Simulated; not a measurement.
# One crystal, many levels of theory: SnS2 (P6_3mc)

Wanted: a ladder of band gaps for SnS2 (P6_3mc), from density functionals to G0W0.

Main program and level: unnamed code; density functionals, hybrids and G0W0, plane waves, PAW.

Report form: the programs' logs are mostly left out.

In doubt: masses and optical values from hybrid runs of this build are listed as unsure (steps 7, 8), which bears on the screening that GW takes from such a start.

**1. Starting point**

The structure is hexagonal, space group P6_3mc (No. 186). The conventional cell has a = 3.676 Å, b = 3.676 Å, c = 12.339 Å, α = 90.00°, β = 90.00°, γ = 120.00°. Nearest to Sn lie 6 S at 2.58 Å. S has 3 Sn at 2.58 Å nearest. Nearest to S lie 3 Sn at 2.58 Å. Farther neighbours and most contacts between anions are not listed.

The cell and positions are those that the Materials Project relaxed with its own functionals (PBE, PBE+U or r2SCAN), kept fixed. This is not the form that SnS2 usually takes at ambient conditions.

The logs state that the PAW files were generated under PBE.

**2. LDA on the 12×12×2 mesh**

Levels along a band path and on the mesh show where this functional puts the band edges.

This step: DFT, LDA, plane waves, PAW; PAW set soft_1.

input.yaml

```yaml
crystal:
  lattice:
    - [3.6758468805, 0.0, 0.0]
    - [-1.8379234402, 3.1833767789, 0.0]
    - [0.0, 0.0, 12.33894862]
  atoms:
    - { symbol: Sn, position: [0.33333333, 0.66666667, 0.62501007] }
    - { symbol: Sn, position: [0.66666667, 0.33333333, 0.12501007] }
    - { symbol: S, position: [0.66666667, 0.33333333, 0.74340412] }
    - { symbol: S, position: [0.33333333, 0.66666667, 0.24340412] }
    - { symbol: S, position: [0.0, 0.0, 0.00658781] }
    - { symbol: S, position: [0.0, 0.0, 0.50658781] }
kpoints:
  mp_grid: { grid: [12, 12, 2] }
  band_path:
    path:
      - [[0.0, 0.0, 0.0], [0.5, 0.0, 0.0], [0.33333333, 0.33333333, 0.0], [0.0, 0.0, 0.0], [0.0, 0.0, 0.5], [0.5, 0.0, 0.5], [0.33333333, 0.33333333, 0.5], [0.0, 0.0, 0.5]]
      - [[0.5, 0.0, 0.5], [0.5, 0.0, 0.0]]
      - [[0.33333333, 0.33333333, 0.5], [0.33333333, 0.33333333, 0.0]]
    npoints: 10
hamiltonian:
  xc: lda
  pseudopotentials: { kind: paw, paw: { folder: soft_1 }, xc_functional: pbe }
scf:
  occupations: { method: fermi_dirac, width: 0.02 }
  n_extra_bands: 6
output:
  eigenvalues: true
  write_density: true
  write_potential: true
  elf: true
  volumetric_format: npy
```

On the command line:

```sh
> dft run input.yaml --threads 4 --pin off --max-ram 138240MiB --backend cuda --events-out ev --progress --plain --runs-dir out --devices 1 --max-vram 26GiB
```

Run time: 4.4 s. Hardware: 1 × NVIDIA H100 80GB HBM3 (shared by 3 runs) with 4 threads of AMD EPYC 7R13 (Zen 3), shared host; peak memory 0.96 GiB.

This step gave:

- filled bands: 26
- gap: 1.214 eV
- valence top at: k = (0.133, 0.133, 0.000)
- conduction bottom at: M
- least direct gap: 1.438 eV

Over mesh and path the gap is 1.214 eV, from k = (0.133, 0.133, 0.000) to k = (0.500, 0.000, 0.000). The least direct gap found is 1.438 eV, at k = (0.500, 0.000, 0.000). On the 12×12×2 mesh alone the same run gives 1.229 eV, so that mesh misses an edge of LDA: 1.229 − 1.214 = +0.015 eV.

**3. LDA+SOC on the 12×12×2 mesh**

This run has two-component orbitals with spin-orbit coupling.

This step: DFT, LDA with spin-orbit coupling, plane waves, PAW; PAW set soft_1.

input.yaml, the sections that differ from step 2:

```yaml
kpoints:
  mp_grid: { grid: [12, 12, 2] }
  band_path:
    path:
      - [0.0, 0.0, 0.0]
      - [0.5, 0.0, 0.0]
      - [0.33333333, 0.33333333, 0.0]
      - [0.0, 0.0, 0.5]
      - [0.5, 0.0, 0.5]
      - [0.33333333, 0.33333333, 0.5]
      - [0.133333332, 0.133333332, 0.0]
    npoints: 1
hamiltonian:
  xc: lda
  pseudopotentials: { kind: paw_fr, paw: { folder: soft_1 }, xc_functional: pbe }
scf:
  occupations: { method: fermi_dirac, width: 0.02 }
  n_extra_bands: 12
magnetization:
  noncollinear: true
  spin_orbit: true
# crystal, output: as in step 2
```

Run time: 8.5 s. Hardware: 1 × NVIDIA H100 80GB HBM3 (shared by 3 runs) with 4 threads; peak memory 1.1 GiB; 11 s of CPU time.

This step gave:

- gap: 1.217 eV
- valence top at: k = (0.133, 0.133, 0.000)
- conduction bottom at: M
- least direct gap: 1.437 eV

Over mesh and listed points the gap is 1.217 eV, from k = (0.133, 0.133, 0.000) to k = (0.500, 0.000, 0.000). The least direct gap found is 1.437 eV, at k = (0.500, 0.000, 0.000). On the 12×12×2 mesh alone the same run gives 1.228 eV, so that mesh misses an edge of LDA+SOC: 1.228 − 1.217 = +0.011 eV. LDA+SOC against LDA: 1.217 − 1.214 = +0.003 eV, with the same mesh, set of files (read in its fully relativistic form for the spin-orbit run) and cutoff, and both edges at the same k points. The spin-orbit run sees mesh and listed points alone, so its gap is an upper bound: the coupling can move an edge off these points, the more so as this crystal has no centre of inversion, and the change over the zone, its sign included where it is small, is not known.

**4. HSE06 on the 6×6×2 mesh**

HSE06 mixes in a quarter of exact exchange at short range.

This step: DFT, HSE06, plane waves, PAW; PAW set soft_1.

input.yaml, as its differences from that of step 3:

```diff
@@ -13,3 +13,3 @@
 kpoints:
-  mp_grid: { grid: [12, 12, 2] }
+  mp_grid: { grid: [6, 6, 2] }
   band_path:
@@ -25,15 +25,8 @@
 hamiltonian:
-  xc: lda
-  pseudopotentials: { kind: paw_fr, paw: { folder: soft_1 }, xc_functional: pbe }
+  xc: hse06
+  pseudopotentials: { kind: paw, paw: { folder: soft_1 } }
 scf:
-  occupations: { method: fermi_dirac, width: 0.02 }
-  n_extra_bands: 12
-magnetization:
-  noncollinear: true
-  spin_orbit: true
+  occupations: { method: fixed }
+  n_extra_bands: 6
 output:
   eigenvalues: true
-  write_density: true
-  write_potential: true
-  elf: true
-  volumetric_format: npy
```

Run time: 25 s. Hardware: 1 × NVIDIA H100 80GB HBM3 (shared by 3 runs) with 4 threads; peak memory 1.2 GiB; 30 s of CPU time.

This step gave:

```
gap                     : 2.244 eV
valence top at          : k = (0.000, 0.167, 0.000)
conduction bottom at    : M
least direct gap        : 2.466 eV
exact-exchange fraction : 0.25
```

Over mesh and listed points the gap is 2.244 eV, from k = (0.000, 0.167, 0.000) to k = (0.500, 0.000, 0.000). The least direct gap found is 2.466 eV, at k = (0.500, 0.000, 0.000). HSE06 against LDA: 2.244 − 1.214 = +1.030 eV. The runs also differ in mesh (12×12×2 and 6×6×2), and the valence top lies at another k point, so how much of this comes from the functional alone is not known.

**5. PBE0 on the 6×6×2 mesh**

PBE0 mixes in a quarter of exact exchange at all distances.

This step: DFT, PBE0, plane waves, PAW; PAW set soft_1.

input.yaml, as its differences from that of step 4:

```diff
@@ -25,3 +25,3 @@
 hamiltonian:
-  xc: hse06
+  xc: pbe0
   pseudopotentials: { kind: paw, paw: { folder: soft_1 } }
```

Run time: 21 s. Hardware: 1 × NVIDIA H100 80GB HBM3 (shared by 3 runs) with 4 threads; peak memory 1.2 GiB.

This step gave:

| Item | Value |
| --- | --- |
| gap | 2.935 eV |
| valence top at | k = (0.000, 0.167, 0.000) |
| conduction bottom at | M |
| least direct gap | 3.164 eV |
| exact-exchange fraction | 0.25 |

Over mesh and listed points the gap is 2.935 eV, from k = (0.000, 0.167, 0.000) to k = (0.500, 0.000, 0.000). The least direct gap found is 3.164 eV, at k = (0.500, 0.000, 0.000). PBE0 against HSE06: 2.935 − 2.244 = +0.691 eV, with the same mesh, files and cutoff, and both edges at the same k points.

**6. G0W0@LDA, 6×6×2 mesh, 1069 empty bands, screening to 220 eV, PAW set soft_1 files**

G0W0 replaces the xc potential by a self-energy built once from the orbitals of the start. Levels are corrected in the window of bands that the input names, at points of the mesh.

This step: G0W0 on LDA, plane waves, PAW; PAW set soft_1.

input.yaml

```yaml
crystal:
  lattice:
    - [3.6758468805, 0.0, 0.0]
    - [-1.8379234402, 3.1833767789, 0.0]
    - [0.0, 0.0, 12.33894862]
  atoms:
    - { symbol: Sn, position: [0.33333333, 0.66666667, 0.62501007] }
    - { symbol: Sn, position: [0.66666667, 0.33333333, 0.12501007] }
    - { symbol: S, position: [0.66666667, 0.33333333, 0.74340412] }
    - { symbol: S, position: [0.33333333, 0.66666667, 0.24340412] }
    - { symbol: S, position: [0.0, 0.0, 0.00658781] }
    - { symbol: S, position: [0.0, 0.0, 0.50658781] }
kpoints:
  mp_grid: { grid: [6, 6, 2] }
hamiltonian:
  xc: lda
  pseudopotentials: { kind: paw, paw: { folder: soft_1 }, xc_functional: pbe }
scf:
  occupations: { method: fixed }
gw:
  n_empty_bands: 1069
  ecut_chi: 220.0
  qp_bands: [v2, c2]
  qp_kpoints: band_edges
  screening: { model: contour_deformation }
```

It took 76 s on 1 × NVIDIA H100 80GB HBM3 (shared by 3 runs) with 4 threads; peak memory 4.2 GiB; 2.5 min of CPU time.

This step gave:

```yaml
bands_summed: 1095
rpa_eps_infinity_on_this_mesh_eigenvalues: 5.082, 8.583, 8.583
plane_waves_in_the_screening_matrix: 1091
g0w0_gap_over_the_corrected_points: 2.169 eV
k_of_the_valence_top: 0, 0.1667, 0
k_of_the_conduction_bottom: 0, -0.5, 0
starting_gap_on_the_mesh: 1.229 eV
z_at_the_valence_top: 0.7315
z_at_the_conduction_bottom: 0.7700
least_direct_g0w0_gap_over_the_corrected_points: 2.386 eV
```

Over 13 of 14 irreducible mesh points the G0W0 gap is 2.169 eV, from k = (0.000, 0.167, 0.000) to k = (0.000, -0.500, 0.000). The LDA gap of this run on the mesh is 1.229 eV. Other states bound it: the two that bound the G0W0 gap lie 1.235 eV apart in LDA, so state for state the correction is 2.169 − 1.235 = +0.934 eV, while gap against gap it is 2.169 − 1.229 = +0.940 eV.

**7. G0W0@HSE06, 6×6×2 mesh, 497 empty bands, screening to 132 eV, PAW set soft_1 files**

This step: G0W0 on HSE06, plane waves, PAW; PAW set soft_1.

input.yaml, as its differences from that of step 6:

```diff
@@ -15,4 +15,4 @@
 hamiltonian:
-  xc: lda
-  pseudopotentials: { kind: paw, paw: { folder: soft_1 }, xc_functional: pbe }
+  xc: hse06
+  pseudopotentials: { kind: paw, paw: { folder: soft_1 } }
 scf:
@@ -20,4 +20,4 @@
 gw:
-  n_empty_bands: 1069
-  ecut_chi: 220.0
+  n_empty_bands: 497
+  ecut_chi: 132
   qp_bands: [v2, c2]
```

The job ended after 65 s (1 × NVIDIA H100 80GB HBM3 (shared by 3 runs) with 4 threads; peak memory 2.2 GiB).

Numbers from this step:

| Item | Value |
| --- | --- |
| bands summed | 523 |
| RPA ε∞ on this mesh (eigenvalues) | 3.763, 6.064, 6.064 |
| plane waves in the screening matrix | 497 |
| G0W0 gap over the corrected points | 2.658 eV |
| k of the valence top | 0, 0.1667, 0 |
| k of the conduction bottom | 0, -0.5, 0 |
| starting gap on the mesh | 2.244 eV |
| Z at the valence top | 0.7725 |
| Z at the conduction bottom | 0.8068 |
| least direct G0W0 gap over the corrected points | 2.891 eV |

Over 13 of 14 irreducible mesh points the G0W0 gap is 2.658 eV, from k = (0.000, 0.167, 0.000) to k = (0.000, -0.500, 0.000). The HSE06 gap of this run on the mesh is 2.244 eV. The two states that bound the G0W0 gap lie that far apart at the start, so the correction of the gap is 2.658 − 2.244 = +0.414 eV. G0W0@HSE06 against G0W0@LDA with 523 bands (a further run, in the table below): 2.658 − 2.150 = +0.508 eV, with the same mesh, files and cutoffs, and both edges at the same k points.

**8. G0W0@PBE0, 6×6×2 mesh, 497 empty bands, screening to 132 eV, PAW set soft_1 files**

This step: G0W0 on PBE0, plane waves, PAW; PAW set soft_1.

input.yaml, as its differences from that of step 7:

```diff
@@ -15,3 +15,3 @@
 hamiltonian:
-  xc: hse06
+  xc: pbe0
   pseudopotentials: { kind: paw, paw: { folder: soft_1 } }
```

Elapsed: 81 s, on 1 × NVIDIA H100 80GB HBM3 (shared by 3 runs) with 4 threads; peak memory 2.2 GiB.

Numbers from this step:

```yaml
bands_summed: 523
rpa_eps_infinity_on_this_mesh_eigenvalues: 3.519, 5.479, 5.479
plane_waves_in_the_screening_matrix: 497
g0w0_gap_over_the_corrected_points: 2.832 eV
k_of_the_valence_top: 0, 0.1667, 0
k_of_the_conduction_bottom: 0, -0.5, 0
starting_gap_on_the_mesh: 2.935 eV
z_at_the_valence_top: 0.7884
z_at_the_conduction_bottom: 0.8205
least_direct_g0w0_gap_over_the_corrected_points: 3.069 eV
```

Over 13 of 14 irreducible mesh points the G0W0 gap is 2.832 eV, from k = (0.000, 0.167, 0.000) to k = (0.000, -0.500, 0.000). The PBE0 gap of this run on the mesh is 2.935 eV. The two states that bound the G0W0 gap lie that far apart at the start, so the correction of the gap is 2.832 − 2.935 = −0.103 eV. G0W0@PBE0 against G0W0@HSE06 with 523 bands: 2.832 − 2.658 = +0.174 eV, with the same mesh, files and cutoffs, and both edges at the same k points. The program's warnings for this run: coarse exchange mesh.

**9. Gap and time by level**

Each gap is the least one over the points named; times are wall times on shared hosts, not benchmarks. A G0W0 time includes the run's own self-consistent start. Runs with listed points see these and the mesh alone, so an edge that moves elsewhere is missed. Rows marked * are further runs, not shown as steps, whose inputs differ from the G0W0 step on the same start in the columns given; solver thresholds can differ too. Symmetry makes (0.500, 0.000, 0.000) and (0.000, -0.500, 0.000) one point.

```
     level     mesh       files, cutoff  bands summed, screening                            points  gap (eV)            valence top       conduction bottom  least direct gap (eV)   time
       LDA  12×12×2  soft_1 PAW, 420 eV                        -                     mesh and path     1.214  (0.133, 0.133, 0.000)   (0.500, 0.000, 0.000)                  1.438  4.4 s
   LDA+SOC  12×12×2  soft_1 PAW, 420 eV                        -            mesh and listed points     1.217  (0.133, 0.133, 0.000)   (0.500, 0.000, 0.000)                  1.437  8.5 s
     HSE06    6×6×2  soft_1 PAW, 420 eV                        -            mesh and listed points     2.244  (0.000, 0.167, 0.000)   (0.500, 0.000, 0.000)                  2.466   25 s
      PBE0    6×6×2  soft_1 PAW, 420 eV                        -            mesh and listed points     2.935  (0.000, 0.167, 0.000)   (0.500, 0.000, 0.000)                  3.164   21 s
 G0W0@LDA*    6×6×2  soft_1 PAW, 420 eV               201, 66 eV  13 of 14 irreducible mesh points     2.101  (0.000, 0.167, 0.000)  (0.000, -0.500, 0.000)                  2.337   18 s
 G0W0@LDA*    6×6×2  soft_1 PAW, 420 eV              523, 132 eV  13 of 14 irreducible mesh points     2.150  (0.000, 0.167, 0.000)  (0.000, -0.500, 0.000)                  2.373   30 s
  G0W0@LDA    6×6×2  soft_1 PAW, 420 eV             1095, 220 eV  13 of 14 irreducible mesh points     2.169  (0.000, 0.167, 0.000)  (0.000, -0.500, 0.000)                  2.386   76 s
G0W0@HSE06    6×6×2  soft_1 PAW, 420 eV              523, 132 eV  13 of 14 irreducible mesh points     2.658  (0.000, 0.167, 0.000)  (0.000, -0.500, 0.000)                  2.891   65 s
 G0W0@PBE0    6×6×2  soft_1 PAW, 420 eV              523, 132 eV  13 of 14 irreducible mesh points     2.832  (0.000, 0.167, 0.000)  (0.000, -0.500, 0.000)                  3.069   81 s
```

**10. Outcome**

| Property | Result |
| --- | --- |
| LDA, over mesh and path | 1.214 eV |
| LDA+SOC, over mesh and listed points | 1.217 eV |
| HSE06, over mesh and listed points | 2.244 eV |
| PBE0, over mesh and listed points | 2.935 eV |
| G0W0@LDA (1095 bands, 6×6×2), over 13 of 14 irreducible mesh points | 2.169 eV |
| G0W0@HSE06, over 13 of 14 irreducible mesh points | 2.658 eV |
| G0W0@PBE0, over 13 of 14 irreducible mesh points | 2.832 eV |
| known limits | finite bands, screening cutoff and k mesh; no spin-orbit coupling in G0W0 |

In words: The rows run from 1.214 eV (LDA) to 2.935 eV (PBE0). They differ in mesh, bands and screening cutoff of G0W0 and the points over which the gap was sought as well as in level, so only pairs that share these are like for like. LDA+SOC against LDA: 1.217 − 1.214 = +0.003 eV, with the same mesh, set of files (read in its fully relativistic form for the spin-orbit run) and cutoff, and both edges at the same k points. The spin-orbit run sees mesh and listed points alone, so its gap is an upper bound: the coupling can move an edge off these points, the more so as this crystal has no centre of inversion, and the change over the zone, its sign included where it is small, is not known. PBE0 against HSE06: 2.935 − 2.244 = +0.691 eV, with the same mesh, files and cutoff, and both edges at the same k points. G0W0@HSE06 against G0W0@LDA with 523 bands: 2.658 − 2.150 = +0.508 eV, with the same mesh, files and cutoffs, and both edges at the same k points. G0W0@PBE0 against G0W0@HSE06 with 523 bands: 2.832 − 2.658 = +0.174 eV, with the same mesh, files and cutoffs, and both edges at the same k points. G0W0@LDA (1095 bands, 6×6×2) moves the gap of its own start on the mesh by 2.169 − 1.229 = +0.940 eV, with other states at the edges (they lie 1.235 eV apart at the start). Over mesh and path, LDA puts the valence top at k = (0.133, 0.133, 0.000), where no G0W0 correction was computed. The G0W0 gap over the whole zone is therefore not known from this run; at its settings it can only be equal to or under the 2.169 eV found, and no correction is carried over from another point. For the start itself the gap is 1.214 eV over mesh and path and 1.229 eV on the mesh of the G0W0 run, in runs that differ in mesh (12×12×2 and 6×6×2). G0W0@HSE06 moves the gap of its own start on the mesh by 2.658 − 2.244 = +0.414 eV, between the same two levels. Both edges that HSE06 shows over mesh and listed points lie at k points where levels were corrected. Levels at other points were not corrected, so a lower G0W0 gap elsewhere in the zone is not ruled out. G0W0@PBE0 moves the gap of its own start on the mesh by 2.832 − 2.935 = −0.103 eV, between the same two levels. Both edges that PBE0 shows over mesh and listed points lie at k points where levels were corrected. Levels at other points were not corrected, so a lower G0W0 gap elsewhere in the zone is not ruled out. What spin-orbit coupling does to the G0W0 levels was not computed, so no sum with the G0W0 gap is formed. For G0W0@LDA: from 201 bands and 66 eV to 1095 bands and 220 eV the gap moves by 2.169 − 2.101 = +0.068 eV (rung by rung 2.101, 2.150, 2.169 eV); bands and screening cutoff rise together, so their parts are not told apart. A line in one over the bands through the two highest rungs gives 2.169 + (2.169 − 2.150) × 523 / (1095 − 523) = 2.186 eV, and through the pair below 2.150 + (2.150 − 2.101) × 201 / (523 − 201) = 2.181 eV. The two agree within 0.03 eV and the same two states bound the gap in each rung, so 2.186 eV is taken as an estimate of the limit on this mesh. The other G0W0 rows are shown at one basis each (523 bands), so their distance from the limit is not known here. For G0W0@PBE0: the program's warnings for this run: coarse exchange mesh. The G0W0 runs are scalar-relativistic. No pair of G0W0 runs that differ in the mesh alone is shown (6×6×2 is a supercell whose nearest images lie 22 Å apart), so the error from the mesh is not known here. G0W0@LDA runs of this series with other atomic data on the same mesh, not shown as steps, give 2.151 eV (hard PAW, 640 eV, 531 bands, screening to 132 eV; the table's row with the same empty bands and screening cutoff has 2.150 eV); where bands and cutoffs differ too, the part of the files is not isolated.

[Paths, hosts, dates, memory and timing lines, banners, echoed tables and standing remarks are left out of the program output.]

[Logs are printed without paths, hosts, clocks, repeated set-up lines and the standing remarks that a program may print on its own settings, such as how far it seeks lower states.]

[Runs of the session that timed out or met a known fault of the program may be left out.]

[Cells called generated may have been cut or substituted from an entry of the Crystallography Open Database or the Materials Project.]

[Hosts, paths, dates, database ids (printed as entryN), source tags and the programs' standing remarks are cut or masked in the printed files.]

[Where an RPA ε∞ is given, it is that of the G0W0 mesh and is not shown converged in it. Names of k-points follow the symmetry that the program found, which can be lower than the space group named. Band edges on a path are those of the sampled points; other points can move an edge, and change direct to indirect where valleys lie close.]

[Hybrid gaps are those of their k-mesh and are not shown converged in it.]
